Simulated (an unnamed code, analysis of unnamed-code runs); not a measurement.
# Al2O3 (R-3c): Ti_Al, q = −1, part 2 of 2

How does the lattice of Al2O3 (R-3c) respond to Ti_Al at charge −1, and which states lie at the filling edge? The model is a cell of 80 host atoms with 1 Al taken out and 1 Ti put in.

unnamed code; plane-wave PAW DFT, PBE; relaxation and single points of a defect supercell at fixed charge in a uniform background.

So far: Starting point; Geometry, PBE.

## (3) Single point on the relaxed structure

Level of this step: plane-wave PAW DFT, PBE; single point of a charged defect supercell on the structure relaxed with PBE; PAW set soft_1 (unnamed code).

This run also reports how far each state near the gap is spread.

qm1.point/input.yaml reads:

```yaml
crystal:
  checkpoint: "../qm1.relax_smeared.run"
  host: checkpoint
total_charge: -1
basis:
  ecutwfc: 420
  xc_grid: 2
hamiltonian:
  xc: pbe
  pseudopotentials: { kind: paw, paw: { folder: soft_1 } }
kpoints:
  mp_grid: { grid: [1, 1, 1] }
scf:
  occupations: { method: fermi_dirac, width: 0.01 }
  max_iter: 80
output:
  forces: true
  eigenvalues: true
  charged_corrections:
    epsilon: [3.29, 3.29, 3.26]
    static_epsilon: [9.66, 9.66, 11.75]
    defect_position: [0.426056, 0.426056, 0.426056]
  eigenstates: { localisation: true }
  populations: true
  band_densities: [{ bands: [v1, v1] }, { bands: [c1, c1] }]
  write_density: true
  write_potential: true
  volumetric_format: npy
checkpoint:
  read: "../qm1.relax_smeared.run"
  write: "../qm1.point.run"
  compress: false
  write_wavefunctions: false
  write_every: 100000
```

Command:

```console
> dft run input.yaml --threads 4 --pin off --max-ram 7536MiB --backend cpu --events-out ev --progress --plain --runs-dir out
```

Numbers of over 12 decimals in the logs are rounded to 6 here.

The log of the run:

```text
[...]
Warning: the atoms were moved onto the symmetric positions of the space group found under crystal.symmetry.tolerance 1.0e-5 (fractional; [...]
Warning: checkpoint.read: the run can stay near the saved state's solution: 46 site(s) moved relative to the saved geometry (max |Δs| = 5.240e-6 fractional); [...]
crystal.checkpoint: the structure is that of <dir>, a `relax` run, at its step 7: its result, under pbe at a charge of -1 e; 80 atoms read, 0 with a starting moment; crystal.structure_sha256 for this input is
[...]
Crystal: 80 atoms, lattice volume = 700.532 Å³
Basis set: ecut = 420 eV, 13721 PW (Γ), exchange–correlation on 144×144×144 points (8 copies of the dense FFT grid, shifted against one another)
Bands: 277, of which v1, the nominal top of the filled ones, is band 197 counted from 1 (196 counted from 0)
Symmetry: 3 space group operations
[...]
k-points: 1
[...]
iter 1 solved again at ethr=7.37e-7 eV; its pass at ethr=3.10e-3 eV (dr2=2.90e-3 eV) is discarded
SCF iter   1: F=—  HF=-46504.254578 eV  |F-HF|=—  |Δ(HF+E_count)|=         —  Δρ=3.24e-6  dr2=5.10e-8  ethr=7.37e-7  ⟨swp⟩=13.0  Hψ=2913  notcnv=0  defer=5
eigensolver tolerance schedule: the retry pair's looser diagonalisation over-reported the residual by 56890.36 of it (diagonalisation noise at an unbounded share of the residual, at the tolerance the schedule requests for it); [...]
[...]
SCF iter   2: F=—  HF=-46504.255091 eV  |F-HF|=—  |Δ(HF+E_count)|=   5.13e-4  Δρ=1.99e-6  dr2=1.70e-8  ethr=1.30e-11  ⟨swp⟩=21.0  Hψ=2164  notcnv=0
[...]
SCF iter   6: F=-46504.255091 eV  HF=-46504.255091 eV  |F-HF|=8.00e-11  |Δ(HF+E_count)|=  1.38e-10  Δρ=1.14e-7  dr2=1.52e-10  ethr=2.27e-12  ⟨swp⟩=5.0  Hψ=1087  notcnv=0
SCF 1 converged in 6 iterations: F = -46504.255091 eV  dr2 = 1.52e-10
[...]
SCF converged after 6 iterations
Free energy (F): -46504.255091 eV
[...]
Internal energy: -46504.218031 eV  (E = F + TS)
E sigma→0 (E₀):  -46504.236561 eV
Entropy (-TS):   -0.037061 eV (-0.463 meV/atom)
Fermi energy:    13.319912 eV
[...]
--- Forces (eV/Å), atoms counted from 1 ---
  atom   1  Al     0.00000000    -0.00000000     0.00325341
  atom   2  Ti    -0.00000000     0.00000000    -0.00199908
  [... 15 atoms left out ...]
  atom  18  O      0.00032306    -0.00081820    -0.00044219
  [... 1 atom left out ...]
  atom  20  O     -0.00061160    -0.00033010     0.00021910
  [... 4 atoms left out ...]
  atom  25  O     -0.00087011     0.00012932    -0.00044219
  atom  26  O      0.00001993     0.00069471     0.00021910
  [... 6 atoms left out ...]
  atom  33  Al     0.00078097     0.00044254     0.00016294
  [... 13 atoms left out ...]
  atom  47  O      0.00054705     0.00068888    -0.00044219
  [... 1 atom left out ...]
  atom  49  O      0.00059167    -0.00036461     0.00021910
  [... 3 atoms left out ...]
  atom  53  Al    -0.00077373     0.00045507     0.00016294
  [... 27 atoms left out ...]
  max |Σ_I F_I| component: 2.77e-6 eV/Å
[...]
F Makov-Payne    = n/a  (the rows are of the electrons' constant alone; dft place-levels tells what screens the charge)
[...]
--- Band table (eV) ---
[...]
--- Löwdin populations: 80 sites ---
  site symbol       q [e]
     0     Al      1.7606
     1     Ti     10.9232
  [... 15 atoms left out ...]
    17      O      6.7926
  [... 1 atom left out ...]
    19      O      6.7852
  [... 4 atoms left out ...]
    24      O      6.7926
    25      O      6.7852
  [... 6 atoms left out ...]
    32     Al      1.7579
  [... 13 atoms left out ...]
    46      O      6.7926
  [... 1 atom left out ...]
    48      O      6.7852
  [... 3 atoms left out ...]
    52     Al      1.7579
  [... 27 atoms left out ...]
  spilling = 0.007503 (of n_electrons = 394.000000)
--- Band densities, each state counted as filled ---
  window                                       electrons  max residual (eV)  cut levels
  bands: [v1, v1]                               2.000000             1.9e-9           0
  bands: [c1, c1]                               2.000000             7.3e-9           1
```

Elapsed: 11 s, on 4 threads of Arm Neoverse V1, shared host; peak memory 0.97 GiB.

In the SCF lines HF is the Harris–Foulkes energy and dr2 the Hartree energy of the density residual, in eV; the loop may stop once dr2 is under the threshold and the program's other checks hold. Hψ counts applications of the Hamiltonian.

States next to the filling edge at the first k-point, on the run's own zero (eigenstates.tsv). The participation number counts the atoms that a state is spread over, of 80; bands count from 0.

| spin | band | energy (eV) | occupation | participation | largest share on | share |
| --- | --- | --- | --- | --- | --- | --- |
| both | 193 | 7.505 | 2.00 | 30.7 | O26 | 0.08 |
| both | 194 | 7.505 | 2.00 | 30.7 | O20 | 0.09 |
| both | 195 | 7.528 | 2.00 | 35.2 | O18 | 0.07 |
| both | 196 | 13.321 | 0.93 | 4.1 | Ti2 | 0.49 |
| both | 197 | 13.330 | 0.54 | 1.7 | Ti2 | 0.76 |
| both | 198 | 13.330 | 0.54 | 1.7 | Ti2 | 0.76 |
| both | 199 | 13.447 | 0.00 | 12.6 | Ti2 | 0.27 |
| both | 200 | 15.494 | 0.00 | 2.1 | Ti2 | 0.68 |
| both | 201 | 15.494 | 0.00 | 2.1 | Ti2 | 0.68 |
| both | 202 | 15.849 | 0.00 | 64.5 | O38 | 0.03 |
| both | 203 | 15.920 | 0.00 | 62.7 | O16 | 0.02 |

Valence electrons by atom (Löwdin), nearest atoms first, with the excess over far atoms of the same element, which can also hold differences between inequivalent host sites (the log counts sites from 0):

| atom | distance from the centre (Å) | electrons | excess |
| --- | --- | --- | --- |
| Ti2 | 0.07 | 10.923 | - |
| O20 | 2.04 | 6.785 | -0.010 |
| O49 | 2.04 | 6.785 | -0.010 |
| O26 | 2.04 | 6.785 | -0.010 |
| O18 | 2.08 | 6.793 | -0.003 |
| O25 | 2.08 | 6.793 | -0.003 |
| O47 | 2.08 | 6.793 | -0.003 |
| Al1 | 2.64 | 1.761 | 0.023 |

Valence density in the ac plane at fractional y = 0.426, through the centre, with atoms of Ti and O and Al within 0.45 Å of it. It is the smooth field of the valence electrons, not physical close to the nuclei.

Ten steps, logarithmic in the rise over the least value, from '_' (0 e/Å³) to '@' (11 e/Å³), each cell a mean:
```
....____..::----::....____........____..::--::::..______..
..........::--==--::..______............--====--::..______
............::--==--::..______..........::--==--::::..____
..............::----::::::::..............::----::::::::..
::..______....::::::::::------::..______....::::::::::----
++--..__..::----::....::==++++==::..__..::::::::..::--==++
##**==....--++**++--::::--++####++::....--==++==::..::==**
####++--..::++####**--..::==**##**==::..--++##**==::..--++
==++==--....--**##**==::....--++++==::..::++##%%**==::..::
..::::::......--++++==::..__..::::::::....::++****++::____
______....____..::------::________......__..::--====::..__
________..........--++**++--..________..........::::::....
....____..::::::::--**@@@@##==..______..::--::::..______..
..........::------::++%%@@@@##--....__..--====--::..______
............--==------**%%@@%%++::......::--==--::::..____
........__..::::--::::::==****==::..____..::----::::::::..
::..______......::::::::::----::..______....::::::::::----
++--..____..::::::....::--==++==::..__..::::::::....--==++
##**==....::==++==--::::--++##**++::....--==++==::..::==**
####++--..::==**##**--::::==**##**==::..--++##**==::..--++
==++==--....--**####++--..::==++++==::..::==##%%**==::..::
..::::::......--++**++--..__..::----::....::++****++::..__
______..........--====--::______........__..::--====::..__
________..........::::::....__________..........::::::....
```
Columns run along a (10.4 Å), rows up along c (10.4 Å). Atoms in or near the plane, at fractional coordinates: Ti at (0.43, 0.43), O at (0.03, 0.22), O at (0.28, 0.13), Al at (0.43, 0.93), O at (0.03, 0.72), O at (0.26, 0.64), Al at (0.93, 0.43), O at (0.53, 0.21), O at (0.78, 0.12), Al at (0.93, 0.93), O at (0.53, 0.72), O at (0.78, 0.62).

Electrostatic potential energy in the ac plane at fractional y = 0.426, through the centre, with atoms of Ti and O and Al within 0.45 Å of it. With pseudopotentials it is smooth inside the atoms' cores, unlike the true potential.

Ten even steps from '_' (-25 eV) to '@' (14 eV), each cell a mean:
```
%%@@@@@@@@@@@@@@%%**++%%##++**@@@@@@@@@@@@@@@@##==**%%**++
++%%@@@@@@@@@@%%%%##++##@@@@++##@@@@@@@@@@%%%%%%****@@@@##
==##@@@@@@%%%%%%%%%%##++##%%++++%%@@@@@@%%%%%%%%%%++**%%##
==##%%@@@@%%##****##%%##++++==++%%@@@@@@%%****##%%%%**++++
##%%@@@@@@@@##++++**##%%%%######%%@@@@@@%%**++++##%%%%%%##
++%%@@@@@@@@%%##++++##%%%%++==##@@@@@@@@@@##**++++##%%##==
__--%%@@@@@@**==++**##%%%%==__..**@@@@@@@@##****####%%##..
....++%%@@@@**..__==%%@@@@%%--__--##%%@@@@++__::**%%@@@@**
%%**##%%%%@@%%==__..##@@@@@@@@****%%%%%%@@##..__::%%@@@@@@
@@@@@@%%%%%%@@%%**++##@@@@@@@@@@@@%%%%%%@@@@##--::##@@@@@@
@@@@@@@@@@@@@@@@%%######%%@@@@@@@@@@@@@@@@@@@@%%**##%%@@@@
@@@@@@@@@@@@@@@@%%**::..--**@@@@@@@@@@@@@@@@%%##++++++**%%
%%@@@@@@@@@@@@@@%%**..______++%%@@@@@@@@@@@@@@##++**%%**++
++%%@@@@@@@@@@%%%%##--________**@@@@@@@@@@%%%%%%**++@@@@##
==##@@@@@@@@%%%%%%%%##::______--%%@@@@@@%%%%%%%%%%++**%%##
==**%%@@@@%%##****##%%##++::..==##@@@@@@%%##**##%%%%**++++
##%%%%@@@@%%##++++++##%%%%######%%@@@@@@%%**++++**%%%%%%##
++%%@@@@@@@@%%##++++**%%%%##**%%@@@@@@@@@@##**++++##%%##==
__--%%@@@@@@%%******##%%%%==__::**@@@@@@@@##****####%%##..
....++%%@@@@##::__==%%@@@@%%::__::##@@@@@@++__::**%%@@@@**
%%**##%%%%@@%%==____++@@@@@@%%++==##%%%%@@##..__..%%@@@@@@
@@@@@@%%%%%%@@%%++::==%%@@@@@@@@@@%%%%%%@@@@##--::##@@@@@@
@@@@@@@@@@@@@@@@%%######%%@@@@@@@@@@@@@@@@@@@@%%**##%%@@@@
@@@@@@@@@@@@@@@@%%**==++++##@@@@@@@@@@@@@@@@%%##++++++**%%
```
Columns run along a (10.4 Å; values clipped at the 3rd and 97th percentile), rows up along c (10.4 Å). Atoms in or near the plane, at fractional coordinates: Ti at (0.43, 0.43), O at (0.03, 0.22), O at (0.28, 0.13), Al at (0.43, 0.93), O at (0.03, 0.72), O at (0.26, 0.64), Al at (0.93, 0.43), O at (0.53, 0.21), O at (0.78, 0.12), Al at (0.93, 0.93), O at (0.53, 0.72), O at (0.78, 0.62).

From the caveats of place-levels on the PBE run of this state at the zone centre alone, each cut to its opening words:

- charge −1: its only k-point is the zone centre, where a defect's energies can be off by tenths of an eV or more

## (4) Results

```
charge                                                                 : −1
total moment                                                           : none, the run has no spin polarisation
energy over the lowest state of this charge, uncorrected               : 0.82 eV
energy gained in the first finished relaxation of this state as set up : 2.31 eV, from the randomly displaced start
largest displacement from the ideal sites                              : 0.17 Å
neighbours of Ti2                                                      : O 2.01, O 2.01, O 2.01, O 2.12, O 2.12, O 2.12 Å
move of Ti2 off its site                                               : 0.06 Å
states at the filling edge                                             : filled in part
```

**Reading.** At charge −1 the cell relaxes by 2.31 eV from its start (a figure that depends in part on that start) in its first finished relaxation; after the last one (PBE) atoms stand up to 0.17 Å from the ideal sites. place-levels (PBE) holds charge −1 at 2 μB (lowest) and 0 μB (0.78 eV over the lowest). Another run of this charge, with another spin or start, lies 0.82 eV lower under PBE at the zone centre alone, so this is not the ground state. The energy fell by 2.308 eV from the randomly displaced start; against the sites as typed, O20 ends farthest off, by 0.17 Å, once the mean shift is taken out. Under PBE at the zone centre alone, some levels at the filling edge are filled in part, under a smearing of 0.01 eV. What this leaves open: sampling at the zone centre alone can move energies of charged and open-shell states by tenths of an eV or more in cells of this size; PBE makes the gap too small and tends to spread out bound carriers.

[Logs are printed without paths, hosts, clocks, repeated set-up lines and the standing remarks that a program may print on its own settings, such as how far it seeks lower states.]

[Hosts, paths, dates, database ids (printed as entryN), source tags and the programs' standing remarks are cut or masked in the printed files.]

[A defect's name tells the site on which it was built; relaxed atoms can leave that site.]

[For some hosts the program warned that the k-mesh of the response run may be too coarse for force constants and the static dielectric constant; such warnings are not shown here.]
